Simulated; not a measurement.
# KBr (Pm-3m): phonons and vibrational spectra, part 3 of 4

Task: relax KBr (Pm-3m), then find its harmonic phonons.

DFT LDA, scalar-relativistic, plane waves, PAW; PAW set soft_1.

So far. Step 4 (Relaxing to small forces for the phonons): The forces vanish by symmetry and the pressure is 0.000 GPa, within the tolerances set. The cell now holds 28.06 Å³/atom. Step 5 (Linear response at the zone centre): Before it was imposed, the acoustic sum rule was missed by 2.9e-4 eV/Å² and the charge sum rule by 0.0014 e. Small misses are needed for a sound result but don't prove that mesh and cutoff are converged. The relaxed cell has a = 3.828 Å (conventional setting).

**6. Phonons on a q mesh**

Stability and thermal properties need the whole zone. Linear response on a 4×4×4 q mesh gives force constants as far as a supercell of that size would, and the tensors from the zone-centre run are typed in so that the long-range dipole term is interpolated apart.

Contents of input.yaml:

```yaml
crystal:
  lattice:
    - [3.8284122424, 0.0, 0.0]
    - [0.0, 3.8284122424, 0.0]
    - [0.0, 0.0, 3.8284122424]
  atoms:
    - { symbol: K, position: [0.0, 0.0, 0.0] }
    - { symbol: Br, position: [0.5, 0.5, 0.5] }
kpoints:
  mp_grid: { grid: [8, 8, 8] }
hamiltonian:
  xc: lda
  pseudopotentials: { kind: paw, paw: { folder: soft_1 }, xc_functional: pbe }
scf:
  occupations: { method: fixed }
output:
  eigenvalues: true
phonons:
  method: dfpt
  qmesh: [4, 4, 4]
  temperatures: { t_max: 1000, t_step: 50 }
  qpath:
    path:
      - [[0.0, 0.0, 0.0], [0.0, 0.5, 0.0], [0.5, 0.5, 0.0], [0.0, 0.0, 0.0], [0.5, 0.5, 0.5], [0.0, 0.5, 0.0]]
      - [[0.5, 0.5, 0.5], [0.5, 0.5, 0.0]]
    npoints: 10
  non_analytic_term:
    high_frequency_dielectric_tensor: [[3.1298, 0.0, 0.0], [0.0, 3.1298, 0.0], [0.0, 0.0, 3.1298]]
    born_effective_charges:
      - { species: K, tensor: [[1.1924, 0.0, 0.0], [0.0, 1.1924, 0.0], [0.0, 0.0, 1.1924]] }
      - { species: Br, tensor: [[-1.1924, 0.0, 0.0], [0.0, -1.1924, 0.0], [0.0, 0.0, -1.1924]] }
    source: "zone-centre run at this cell"
```

Command:

```bash
> dft run input.yaml --threads 4 --pin off --max-ram 10240MiB --backend cpu --events-out ev --progress --plain --runs-dir out
```

Numbers of over 12 decimals in the logs are rounded to 6 here.

The log of the run:

```text
[...]
Crystal: 2 atoms, lattice volume = 56.112 Å³
Basis set: ecut = 420 eV, 1045 PW (Γ), exchange–correlation on 54×54×54 points (8 copies of the dense FFT grid, shifted against one another)
Bands: 12, of which v1, the nominal top of the filled ones, is band 8 counted from 1 (7 counted from 0)
Symmetry: 48 space group operations
k-points: 35 of 512
[...]
SCF iter   1: F=—  HF=-4194.249547 eV  |F-HF|=—  |Δ(HF+E_count)|=         —  Δρ=3.91e-2  dr2=1.47e0  ethr=3.10e-3  ⟨swp⟩=4.2  Hψ=2279  notcnv=0  defer=58
[...]
SCF iter   8: F=-4193.590739 eV  HF=-4193.590739 eV  |F-HF|=1.82e-12  |Δ(HF+E_count)|=  5.46e-12  Δρ=4.72e-8  dr2=9.80e-13  ethr=1.00e-12  ⟨swp⟩=7.9  Hψ=2626  notcnv=0
SCF 1 converged in 8 iterations: F = -4193.590739 eV  dr2 = 9.80e-13
[...]
NSCF: frozen V_eff on 35 k-points
[...]
DFPT response loops at q = (0, 0, 0) (fractional): preconditioner auto → none (the input reference at scf.mixing.eps_inf says where Resta's filter doesn't serve); β = 0.50; Broyden in place of MSR1
[...]
SCF converged after 8 iterations
Free energy (F): -4193.590739 eV
[...]
Internal energy: -4193.590739 eV  (E = F + TS)
E sigma→0 (E₀):  -4193.590739 eV
Fermi energy:    3.460579 eV
[...]
--- Band table (eV; the first three rows and the last of 35) ---
  k-point 0: bands = [... 4 lower, -8.2956, 3.1379, 3.1379, 3.1379, 7.4900, 8.7843, 8.7843, 13.2526]
  k-point 1: bands = [... 4 lower, -8.2702, 2.6732, 3.1353, 3.1353, 7.9344, 8.9199, 9.2355, 13.1994]
  k-point 2: bands = [... 4 lower, -8.2024, 1.8148, 3.1283, 3.1283, 8.8049, 9.3149, 10.3594, 13.1451]
  k-point 34: bands = [... 4 lower, -8.4871, 1.5174, 1.5174, 1.5174, 10.9355, 10.9355, 10.9355, 13.3237]
--- Phonons (Γ-DFPT): 2 representative perturbations + reference (Σ response iterations 6) ---
  ASR residual: 5.304e-5 → 0.000e0 eV/Å²; symmetrization residual: 2.948e-6 eV/Å²
  ASR residual per site (eV/Å²): 5.30e-5 7.89e-6
  Γ frequencies (cm⁻¹): 0.00 0.00 0.00 106.06 106.06 106.06
--- Phonons (arbitrary-q DFPT): 10 irreducible q on the 4×4×4 mesh ---
  q = [0.0000, 0.0000, 0.0000] (star 1, of the zone-centre solve; hermiticity 5.43e-6, symmetrization 2.13e-13): -0.00 -0.00 0.00 106.06 106.06 106.06
  q = [0.0000, 0.0000, 0.2500] (star 6, 4 solved perturbations in 640 linear systems a pass and spin channel, the states on 200 of 512 k-point pairs; hermiticity 1.91e-6, symmetrization 2.18e-13): 34.10 34.10 76.41 97.10 97.10 161.31
[...]
q = [0.0000, 0.2500, -0.5000] (star 12, 6 solved perturbations on 200 of 512 k-point pairs; hermiticity 3.98e-6, symmetrization 3.74e-14): 53.68 78.60 82.60 90.00 116.66 137.42
[...]
sum rule: each row above includes the acoustic sum rule's correction from the zone centre's row sums; it moved no ω² by more than (0.61 cm⁻¹)²
  mesh force constants: q→R imaginary residual 1.57e-18; ASR residual 5.304e-5 → 0.000e0 eV/Å²; symmetrization residual 1.332e-15 eV/Å²
  interpolated dispersion: 63 rows × 6 modes
  density of states and harmonic sums: on the 16×16×16 q-mesh, interpolated from the force constants of a 4×4×4 supercell (with the dipole–dipole term of supplied tensors)
  largest difference from the sums on the solved wave vectors: F 1.19e-2 eV, S 1.59e-5 and C_V 3.97e-6 eV/K
  zero-point energy: 0.034839 eV/cell   skipped modes (ω ≤ 0): 3   left out of the sums: 1.22e-4 of the cell's modes: C_V's classical limit lies that fraction below 3 k_B per atom; for a crystal, a wire or a layer, F and S can be off by more, and a phonons.interpolated_qmesh denser along its periods is the remedy for the sampling
```

It took 68 s on 4 threads of Arm Neoverse V2, shared host; peak memory 0.76 GiB.

Numbers from this step:

| Property | Result |
| --- | --- |
| sum-rule residual before enforcement | 5.30e-5 eV/Å² |
| lowest frequency on the path | 0 cm⁻¹ |
| highest frequency on the path or at a solved wavevector | 162.6 cm⁻¹ |
| mean frequency | 93.7 cm⁻¹ |
| Debye temperature (second moment) | 182 K |
| logarithmic mean frequency | 88.8 cm⁻¹ |
| lowest mode on the q mesh (acoustic modes at Γ apart) | 34.1 cm⁻¹ |
| zero-point energy per atom | 17.42 meV |
| heat capacity at 300 K | 24.49 J/(mol atoms K) |
| vibrational entropy at 300 K | 46.46 J/(mol atoms K) |

Frequencies (cm⁻¹) solved at each irreducible wavevector; negative means imaginary. Frequencies by wavevector, by row:

```
q in reciprocal lattice units  star  mode 1  mode 2  mode 3  mode 4  mode 5  mode 6
                        0 0 0     1       0       0       0   106.1   106.1   106.1
                     0 0 0.25     6    34.1    34.1    76.4    97.1    97.1   161.3
                     0 0 -0.5     3    57.7    57.7    81.2    81.2   110.7   156.8
                  0 0.25 0.25    12    42.2    64.4      89    89.8   118.7   135.3
                  0 0.25 -0.5    12    53.7    78.6    82.6      90   116.7   137.4
                  0 -0.5 -0.5     3    49.1    75.9    85.8    85.8   130.1   130.1
               0.25 0.25 0.25     8    71.1    71.1    91.4   111.6   111.6   119.1
               0.25 0.25 -0.5    12    80.4    81.6    87.8   100.6   114.2   128.1
               0.25 -0.5 -0.5     6    79.9    90.3    90.3    99.5   124.7   124.7
               -0.5 -0.5 -0.5     1    96.6    96.6    96.6   117.5   117.5   117.5
```

Interpolated from a 4×4×4 q mesh, with the LO-TO term (at Γ the limit along the path; where Γ stands inside the path, tables give the limit on arrival). The phonon branches at the labelled points (cm⁻¹):

```
    point  branch 1  branch 2  branch 3  branch 4  branch 5  branch 6
        Γ         0         0         0       106       106       163
  halfway        34        34        76        97        97       161
        X        58        58        81        81       111       157
  halfway        54        79        83        90       117       137
        M        49        76        86        86       130       130
  halfway        42        64        89        90       119       135
        Γ         0         0         0       106       106       163
  halfway        71        71        91       112       112       119
        R        97        97        97       118       118       118
  halfway        80        82        88       101       114       128
        X        58        58        81        81       111       157
jump to R        97        97        97       118       118       118
  halfway        80        90        90       100       125       125
        M        49        76        86        86       130       130
```

The phonon branches as a text plot (rows in cm⁻¹):

```
    159 |********               ****                     *
    152 |        *             *    *                   *
    146 |         **          *      **                *
    139 |                                             *
    132 |           *****    *         *             *         **
    125 |            **  ****                     ***       ***
    119 |           *        **         ************      **
    112 |      *****           **    *******     ** ****** *
    105 |***                    *****              *        *
     98 |   * *           *** **             ****   *     *  *
     91 |    **    ***   *   *          ******   *** **    ***
     85 |    * * ** ****** **          *   *       ******   * ***
     78 |   *   ***********   *          **         **   *   * **
     71 |         *        **           *             *
     64 |                    *       **                *      *
     58 |      *****           *       *                **     *
     51 |  *        *******   *                                 *
     44 |     *            *** **   ***
     37 |   **                *
     30 | *                    **   *
     24 |  *                     * *
     17 |**                     ** *
     10 |*                       *
      3 |                         *
         Γ      X      M          Γ            R        X|R     M
```

Tetrahedra on a 16×16×16 mesh, mean over bins of 2 cm-1. Interpolated from a 4×4×4 q mesh. Phonon density of states against wavenumber; read off at these points:

```
wavenumber (cm⁻¹)  phonon density of states (1/cm⁻¹/cell)
              5.0                                  1.0e-4
             10.0                                  5.2e-4
             15.0                                 0.00119
             20.0                                 0.00252
             25.0                                 0.00441
             30.0                                 0.00658
             35.0                                 0.00944
             40.0                                  0.0135
             45.0                                  0.0194
             50.0                                  0.0363
             53.0                                  0.0508
             55.0                                  0.0485
             60.0                                  0.0413
             65.0                                  0.0376
             70.0                                  0.0374
             75.0                                  0.0403
             80.0                                  0.0709
             85.0                                   0.110
             90.0                                   0.140
             91.0                                   0.146
             95.0                                  0.0830
            100.0                                  0.0487
            105.0                                  0.0467
            110.0                                  0.0599
            115.0                                  0.0536
            119.0                                  0.0662
            120.0                                  0.0647
            125.0                                  0.0595
            130.0                                  0.0489
            135.0                                  0.0228
            140.0                                  0.0188
            145.0                                  0.0169
            150.0                                  0.0163
            155.0                                  0.0153
            160.0                                 0.00662
```

The partial phonon density of states has structure finer than the step of the table below, so its rows give means over 5 cm⁻¹, whole bins alone (the curve runs from -10 to 177 cm⁻¹). Peaks (cm⁻¹: height): Br 54.8: 0.0435, 91.4: 0.0802, 110.2: 0.0245; K 86.6: 0.0552, 123.2: 0.0513, 149.1: 0.0173.

Phonopy on the run's constants, 15x15x15 mesh, Gaussian sigma 2.0 cm-1. Interpolated from a 4×4×4 q mesh. Table of partial phonon density of states by wavenumber; means over each step; values in 1/cm⁻¹/cell:

```
wavenumber (cm⁻¹)       Br        K
               -5   1.2e-5   7.2e-6
                0   8.8e-5   4.6e-5
                5   1.1e-4   5.7e-5
               10   5.5e-4   2.7e-4
               15   6.6e-4   3.1e-4
               20  0.00206   9.6e-4
               25  0.00324  0.00147
               30  0.00500  0.00219
               35  0.00661  0.00272
               40  0.00948  0.00360
               45   0.0165  0.00535
               50   0.0305  0.00615
               55   0.0406  0.00607
               60   0.0336  0.00540
               65   0.0337  0.00593
               70   0.0298  0.00624
               75   0.0340   0.0121
               80   0.0391   0.0356
               85   0.0572   0.0524
               90   0.0753   0.0527
               95   0.0588   0.0388
              100   0.0233   0.0309
              105   0.0161   0.0312
              110   0.0226   0.0340
              115   0.0183   0.0408
              120   0.0126   0.0491
              125   0.0107   0.0508
              130  0.00678   0.0406
              135  0.00220   0.0209
              140  0.00215   0.0179
              145  0.00177   0.0129
              150  0.00250   0.0149
              155  0.00220   0.0113
              160  0.00177  0.00593
              165   2.7e-4   6.9e-4
              170   3.1e-6   5.1e-6
```

Second derivatives of the energy by pair, one row for each kind of neighbour of each atom listed. Each entry sums the pair over the periodic images of the supercell that the q mesh stands for, and in a polar crystal it holds the long-range dipole part too. Force constants by pair, by row:

```
atom  neighbour  distance (Å)  third of the trace (eV/Å²)  along the pair's line (eV/Å²)
  K1     itself             0                       1.705                              –
  K1         Br         3.316                     -0.1838                         -0.338
  K1          K         3.828                     -0.0259                        -0.3504
  K1          K         5.414                     -0.0019                        -0.0819
  K1         Br         6.349                       0.006                         0.0578
  K1          K         6.631                     -0.0212                         -0.069
 Br2     itself             0                       2.115                              –
 Br2          K         3.316                     -0.1838                         -0.338
 Br2         Br         3.828                     -0.1046                        -0.5266
 Br2         Br         5.414                    -2.00e-4                         -0.061
 Br2          K         6.349                       0.006                         0.0578
 Br2         Br         6.631                     -0.0109                        -0.0514
```

Harmonic thermodynamic functions per atom, from the density of states. Interpolated from a 4×4×4 q mesh. Thermodynamic functions, by row:

```
T (K)  F_vib (meV/atom)  S (J/mol-atom/K)  C_V (J/mol-atom/K)
    0             17.42                 0                   0
   50             16.08             8.152               14.21
  100              8.42             20.77                21.3
  200            -22.11             36.62               23.94
  300            -65.49             46.46               24.49
  400            -117.5             53.53               24.68
  500            -175.9             59.05               24.78
  600            -239.5             63.57               24.83
  700            -307.5              67.4               24.86
  800            -379.1             70.72               24.88
  900            -453.9             73.66               24.89
 1000            -531.6             76.28                24.9
```

Harmonic mean-square displacement, third of the trace. Interpolated from a 4×4×4 q mesh. Mean square displacements, by row:

```
T (K)  K1 U_eq (Å²)  Br2 U_eq (Å²)
    0       0.00446        0.00291
  100       0.00878        0.00727
  300       0.02369        0.02049
  600       0.04686        0.04073
```

Symmetry leaves 10 wavevectors to solve. The lowest mode among them, the acoustic zeros apart, lies at q = (0, 0, 0.25) and is real, 34.1 cm⁻¹.

(Continued in part 4 of 4.)

[Logs are printed without paths, hosts, clocks, repeated set-up lines and the standing remarks that a program may print on its own settings, such as how far it seeks lower states.]

[Hosts, paths, dates, database ids (printed as entryN), source tags and the programs' standing remarks are cut or masked in the printed files.]
